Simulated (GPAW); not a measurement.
## MoP: convergence and level of theory in optics

How far do the settings move the optical read-outs of MoP?

Main program and level: GPAW 26.7.0; DFT, PBE, plane-wave PAW (GPAW data sets), scalar-relativistic, RPA, optical limit.

Report form: the programs' logs are mostly left out.

**1. The structure**

Symmetry: P-6m2, No. 187, hexagonal system. Conventional cell: a = 3.223 Å, b = 3.223 Å, c = 3.191 Å, α = 90.00°, β = 90.00°, γ = 120.00°. Nearest to Mo lie 6 P at 2.45 Å. Nearest to P lie 6 Mo at 2.45 Å. Farther neighbours are not listed.

Structure file:

```
Mo P
1.0
     3.22300    0.00000    0.00000
    -1.61150    2.79120    0.00000
     0.00000    0.00000    3.19100
Mo P
1 1
Direct
  0.00000 0.00000 0.00000
  0.33333 0.66667 0.50000
```

**2. Ground state**

The self-consistent density comes first; it also tells whether there is a gap, which decides the occupations and the need for a Drude term.

This step: DFT, PBE, plane-wave PAW (GPAW data sets), scalar-relativistic, ground state (GPAW 26.7.0).

gs.py reads:

```python
from ase import Atoms
from ase.dft.bandgap import bandgap
from gpaw import GPAW, PW, FermiDirac

atoms = Atoms(['Mo', 'P'],
              cell=[[3.223000000002, 0.000000000000, 0.000000000000],
                    [-1.611500000001, 2.791199876399, 0.000000000000],
                    [0.000000000000, 0.000000000000, 3.191000000000]],
              scaled_positions=[[0.000000000000, 0.000000000000, 0.000000000000],
                                [0.333333333333, 0.666666666667, 0.500000000000]],
              pbc=[True, True, True])
atoms.calc = GPAW(mode=PW(450), xc='PBE', kpts={'size': (9, 9, 7), 'gamma': True},
                  occupations=FermiDirac(0.05), maxiter=150, txt='gs.txt')
print('energy (eV)', atoms.get_potential_energy())
print('Fermi level (eV)', atoms.calc.get_fermi_level())
print('valence electrons', atoms.calc.get_number_of_electrons())
print('gap (eV)', bandgap(atoms.calc, output=None)[0])
print('direct gap (eV)', bandgap(atoms.calc, direct=True, output=None)[0])
atoms.calc.write('gs.gpw')
```

Run with:

```console
$ OMP_NUM_THREADS=1 python gs.py
```

Run time: 8.6 s. Hardware: 1 thread of Arm Neoverse V1, shared host; peak memory 0.13 GiB.

Numbers from this step:

* energy: -17.95 eV
* Fermi energy: 12.48 eV
* electrons: 19

There are states at the Fermi level within the smearing, so the occupations stay smeared and the carriers get a Drude term.

**3. Bands for the response**

At the fixed density, many empty bands are solved on the mesh of the response, since the spectrum sums over them.

This step: DFT, PBE, plane-wave PAW (GPAW data sets), scalar-relativistic, bands at fixed density (GPAW 26.7.0).

nscf.py reads:

```python
from ase.dft.bandgap import bandgap
from gpaw import GPAW, FermiDirac

calc = GPAW('gs.gpw').fixed_density(kpts={'size': (18, 18, 18), 'gamma': True}, nbands=33, convergence={'bands': 27},
                                    occupations=FermiDirac(0.05), txt='nscf.txt')
print('gap (eV)', bandgap(calc, output=None)[0])
print('direct gap (eV)', bandgap(calc, direct=True, output=None)[0])
print('top band over the Fermi level (eV)', min(calc.get_eigenvalues(kpt=k)[26] for k in range(len(calc.get_ibz_k_points()))) - calc.get_fermi_level())
calc.write('full.gpw', mode='all')
```

Run with:

```console
$ OMP_NUM_THREADS=1 python nscf.py
```

It took 1.7 min on 1 thread; peak memory 0.31 GiB.

**4. Dielectric function, RPA**

Local fields let the induced charge screen the field inside the cell, which as a rule lowers ε, most along directions where the density is uneven.

This step: DFT, PBE, plane-wave PAW (GPAW data sets), scalar-relativistic, RPA, optical limit (GPAW 26.7.0).

df.py reads:

```python
from gpaw.response.df import DielectricFunction

df = DielectricFunction('full.gpw', frequencies={'type': 'nonlinear', 'domega0': 0.03, 'omega2': 8},
                        ecut=30,
                        eta=0.1,
                        nbands=27,
                        rate=0.1,
                        txt='df.txt')
for direction in ['x', 'z']:
    df.get_dielectric_function(xc='RPA', direction=direction, filename=f'df_{direction}.csv')
```

Run with:

```console
$ OMP_NUM_THREADS=1 python df.py
```

Elapsed: 19 s, on 1 thread; peak memory 0.24 GiB.

Read-outs, printed or worked out from the files:

| Property | Result |
| --- | --- |
| main peak of the optical conductivity above 1 eV, first axis | 6.238 eV |

The Im ε has structure finer than the step of the table below, so its rows give means over 0.5 eV, whole bins alone (the curve runs from 0.305 to 19.9 eV). Peaks (eV: height): E ∥ x 2.47: 18.4, 6.23: 16.1; E ∥ z 1.84: 19.9, 2.98: 18.2, 5.32: 25.3.

Table of Im ε by photon energy; means over each step:

```
photon energy (eV)  E ∥ x  E ∥ z
               1.0   15.3   6.96
               1.5   11.9   9.43
               2.0   14.7   16.0
               2.5   17.3   12.6
               3.0   14.6   16.7
               3.5   9.29   13.4
               4.0   7.53   9.81
               4.5   8.86   14.9
               5.0   13.4   24.1
               5.5   12.7   22.0
               6.0   15.2   14.2
               6.5   14.3   10.9
               7.0   10.8   8.47
               7.5   8.05   6.77
               8.0   4.91   6.52
               8.5   4.06   6.95
               9.0   4.13   6.69
               9.5   4.69   5.06
              10.0   5.36   4.33
              10.5   4.48   3.64
              11.0   4.13   3.24
              11.5   4.20   3.00
              12.0   3.69   2.22
              12.5   2.84   1.98
              13.0   2.49   2.49
              13.5   2.05   1.51
              14.0   1.57   1.16
              14.5   1.21  0.973
              15.0  0.957  0.804
              15.5  0.924  0.913
              16.0  0.838  0.778
              16.5  0.659  0.488
              17.0  0.587  0.381
              17.5  0.545  0.362
              18.0  0.592  0.392
              18.5  0.539  0.468
              19.0  0.464  0.485
              19.5  0.401  0.344
```

**5. Carrier damping, 0.4 eV**

The carriers' scattering rate is a typed number in the Drude term.

Changes to df.py since step 4:

```diff
@@ -6,5 +6,5 @@
                         nbands=27,
-                        rate=0.1,
+                        rate=0.4,
                         txt='df.txt')
-for direction in ['x', 'z']:
+for direction in ['x']:
     df.get_dielectric_function(xc='RPA', direction=direction, filename=f'df_{direction}.csv')
```

Run with:

```console
$ OMP_NUM_THREADS=1 python df.py
```

The job ended after 19 s (1 thread; peak memory 0.24 GiB).

The runs together. Im ε against photon energy; read off at these points:

```
photon energy (eV)  base run  carrier damping, 0.4 eV
               1.0      13.3                        -
               2.0      14.9                     16.7
               2.5      18.2                     19.1
               3.0      15.5                     16.0
               4.0      7.23                     7.47
               5.0      13.7                     13.8
               6.0      15.1                     15.2
               6.2      16.0                     16.1
               7.0      11.0                     11.0
               8.0      4.96                     4.99
               9.0      4.09                     4.11
               9.8      5.80                     5.81
              10.0      5.31                     5.33
              11.0      4.18                     4.19
              12.0      3.68                     3.69
              13.0      2.54                     2.54
              14.0      1.58                     1.59
              15.0     0.951                    0.956
              16.0     0.865                    0.869
              17.0     0.596                    0.599
              18.0     0.592                    0.595
              19.0     0.469                    0.472
```

The conductivity's main peak above 1 eV stays at 6.24 eV, at about the same cost with the bands' step included (this step alone took 19 s, against 19 s). The two runs hold different numbers of directions, so their times don't compare closely.

**6. ALDA kernel**

The adiabatic LDA kernel adds short-range exchange and correlation to the response; in crystals it binds no excitons.

This step: DFT, PBE, plane-wave PAW (GPAW data sets), scalar-relativistic, linear-response TDDFT with the ALDA kernel, optical limit (GPAW 26.7.0).

df.py reads:

```python
from gpaw.response.df import DielectricFunction

df = DielectricFunction('full.gpw', frequencies={'type': 'nonlinear', 'domega0': 0.03, 'omega2': 8},
                        ecut=30,
                        eta=0.1,
                        nbands=27,
                        rate=0.1,
                        txt='df.txt')
for direction in ['x']:
    df.get_dielectric_function(xc='ALDA', direction=direction, filename=f'df_{direction}.csv')
```

Run with:

```console
$ OMP_NUM_THREADS=1 python df.py
```

It took 19 s on 1 thread; peak memory 0.31 GiB.

Numbers from this step:

| Item | Value |
| --- | --- |
| main peak of the optical conductivity above 1 eV, first axis | 6.237 eV |

The runs together. The Im ε by photon energy; read off at these points:

```
photon energy (eV)  base run  ALDA kernel
              0.50      46.4         46.5
              1.00      13.3         13.3
              1.50      11.2         11.3
              2.00      14.9         15.0
              2.50      18.2         18.2
              3.00      15.5         15.4
              3.50      9.61         9.57
              4.00      7.23         7.23
              4.50      7.80         7.83
              5.00      13.7         13.7
              5.50      12.3         12.3
              6.00      15.1         15.1
              6.23      16.1         16.1
              6.50      14.3         14.3
              7.00      11.0         11.0
              7.50      7.92         7.97
              8.00      4.96         5.00
              8.50      4.08         4.12
              9.00      4.09         4.17
              9.50      4.49         4.61
              9.82      5.85         6.00
             10.00      5.31         5.44
             10.50      4.35         4.46
             11.00      4.18         4.29
             11.50      4.20         4.31
             12.00      3.68         3.72
             12.50      2.78         2.81
             13.00      2.54         2.56
             13.50      2.09         2.09
             14.00      1.58         1.58
             14.50      1.24         1.25
             15.00     0.951        0.961
             15.50     0.960        0.981
             16.00     0.865        0.877
             16.50     0.648        0.651
             17.00     0.596        0.594
             17.50     0.532        0.524
             18.00     0.592        0.583
             18.50     0.535        0.512
             19.00     0.469        0.450
             19.50     0.390        0.371
```

The conductivity's main peak above 1 eV stays at 6.24 eV, at about the same cost with the bands' step included (this step alone took 19 s, against 19 s). The two runs hold different numbers of directions, so their times don't compare closely.

**7. Tetrahedron sum**

Tetrahedron integration interpolates energies linearly between mesh points.

This step: DFT, PBE, plane-wave PAW (GPAW data sets), scalar-relativistic, RPA, optical limit (GPAW 26.7.0).

Changes to df.py since step 6:

```diff
@@ -6,2 +6,3 @@
                         nbands=27,
+                        integrationmode='tetrahedron integration',
                         rate=0.1,
@@ -9,2 +10,2 @@
 for direction in ['x']:
-    df.get_dielectric_function(xc='ALDA', direction=direction, filename=f'df_{direction}.csv')
+    df.get_dielectric_function(xc='RPA', direction=direction, filename=f'df_{direction}.csv')
```

Run with:

```console
$ OMP_NUM_THREADS=1 python df.py
```

It took 25 s on 1 thread; peak memory 0.24 GiB.

Read-outs, printed or worked out from the files:

- main peak of the optical conductivity above 1 eV, first axis: 6.286 eV

The tetrahedron sum gives smoother curves; where it departs from the point sum, at least one of the two isn't converged on this mesh.

The runs together. The Im ε by photon energy; read off at these points:

```
photon energy (eV)  base run  tetrahedron sum
               1.0      13.3             13.9
               2.0      14.9             15.4
               2.5      18.2             16.8
               3.0      15.5             16.1
               4.0      7.23             7.83
               5.0      13.7             13.9
               6.0      15.1             14.8
               6.2      16.0             15.8
               7.0      11.0             11.2
               8.0      4.96             4.75
               9.0      4.09             4.05
               9.8      5.80             5.51
              10.0      5.31             5.40
              11.0      4.18             4.29
              12.0      3.68             3.65
              13.0      2.54             2.54
              14.0      1.58             1.58
              15.0     0.951            0.959
              16.0     0.865            0.853
              17.0     0.596            0.589
              18.0     0.592            0.583
              19.0     0.469            0.457
```

The conductivity's main peak above 1 eV goes from 6.24 to 6.29 eV, at about the same cost with the bands' step included (this step alone took 25 s, against 19 s). The two runs hold different numbers of directions, so their times don't compare closely.

**8. Coarser mesh, 12×12×12**

A change of the response mesh tests the sum over the zone.

This step: DFT, PBE, plane-wave PAW (GPAW data sets), scalar-relativistic, bands at fixed density (GPAW 26.7.0).

Changes to nscf.py since step 3:

```diff
@@ -3,3 +3,3 @@
 
-calc = GPAW('gs.gpw').fixed_density(kpts={'size': (18, 18, 18), 'gamma': True}, nbands=33, convergence={'bands': 27},
+calc = GPAW('gs.gpw').fixed_density(kpts={'size': (12, 12, 12), 'gamma': True}, nbands=33, convergence={'bands': 27},
                                     occupations=FermiDirac(0.05), txt='nscf.txt')
```

Run with:

```console
$ OMP_NUM_THREADS=1 python nscf.py
```

It took 38 s on 1 thread; peak memory 0.19 GiB.

**9. Dielectric function on the coarser mesh, 12×12×12**

This step: DFT, PBE, plane-wave PAW (GPAW data sets), scalar-relativistic, RPA, optical limit (GPAW 26.7.0).

Changes to df.py since step 7:

```diff
@@ -6,3 +6,2 @@
                         nbands=27,
-                        integrationmode='tetrahedron integration',
                         rate=0.1,
```

Run with:

```console
$ OMP_NUM_THREADS=1 python df.py
```

Elapsed: 8.1 s, on 1 thread; peak memory 0.22 GiB.

The sum runs over mesh points 0.19 Å⁻¹ apart with no interpolation, so peaks are partly noise of the mesh, and the Drude plasma energy, a sum over the Fermi surface, isn't converged.

The runs together. The Im ε by photon energy; read off at these points:

```
photon energy (eV)  base run  dielectric function on the coarser mesh, 12×12×12
              0.50      46.4                                               46.6
              1.00      13.3                                               24.3
              1.50      11.2                                               10.3
              2.00      14.9                                               17.6
              2.32      16.8                                               18.5
              2.50      18.2                                               16.4
              3.00      15.5                                               17.6
              3.50      9.61                                               9.18
              4.00      7.23                                               7.56
              4.50      7.80                                               8.77
              5.00      13.7                                               14.2
              5.50      12.3                                               13.4
              6.00      15.1                                               15.0
              6.18      16.0                                               16.5
              6.23      16.1                                               16.5
              6.50      14.3                                               13.7
              7.00      11.0                                               11.7
              7.50      7.92                                               8.18
              8.00      4.96                                               5.21
              8.50      4.08                                               3.71
              9.00      4.09                                               4.07
              9.50      4.49                                               4.57
              9.82      5.85                                               5.89
             10.00      5.31                                               5.53
             10.50      4.35                                               4.37
             11.00      4.18                                               3.68
             11.50      4.20                                               4.19
             12.00      3.68                                               3.79
             12.50      2.78                                               2.79
             13.00      2.54                                               2.38
             13.50      2.09                                               2.11
             14.00      1.58                                               1.68
             14.50      1.24                                               1.19
             15.00     0.951                                              0.936
             15.50     0.960                                              0.906
             16.00     0.865                                              0.823
             16.50     0.648                                              0.729
             17.00     0.596                                              0.565
             17.50     0.532                                              0.516
             18.00     0.592                                              0.590
             18.50     0.535                                              0.515
             19.00     0.469                                              0.518
             19.50     0.390                                              0.350
```

**10. Results**

- main peak of the optical conductivity above 1 eV, first axis: 6.24 eV

In words: The conductivity's main peak above 1 eV changes by under 1 % in “tetrahedron sum”, “ALDA kernel” and “carrier damping, 0.4 eV”. The carriers' damping of 0.1 eV is typed, not computed; it shapes the response at the lowest energies. The sum runs over mesh points, so small or evenly spaced maxima can still be ripples of the mesh. In this version of GPAW the matrix elements of the optical limit are incomplete, which can lower ε − 1 by up to a tenth where first-row anions or d states rule, and shift it by more in d metals. GPAW's carrier term has the form −ωp²/(ω + i·rate)², which damps like twice the rate and fails at low energy, so the curves leave the lowest energies out.

[Machine, clock and banner lines and Python warnings are left out of the logs.]

[Logs are printed without paths, hosts, clocks, repeated set-up lines and the standing remarks that a program may print on its own settings, such as how far it seeks lower states.]

[Hosts, paths, dates, database ids (printed as entryN), source tags and the programs' standing remarks are cut or masked in the printed files.]
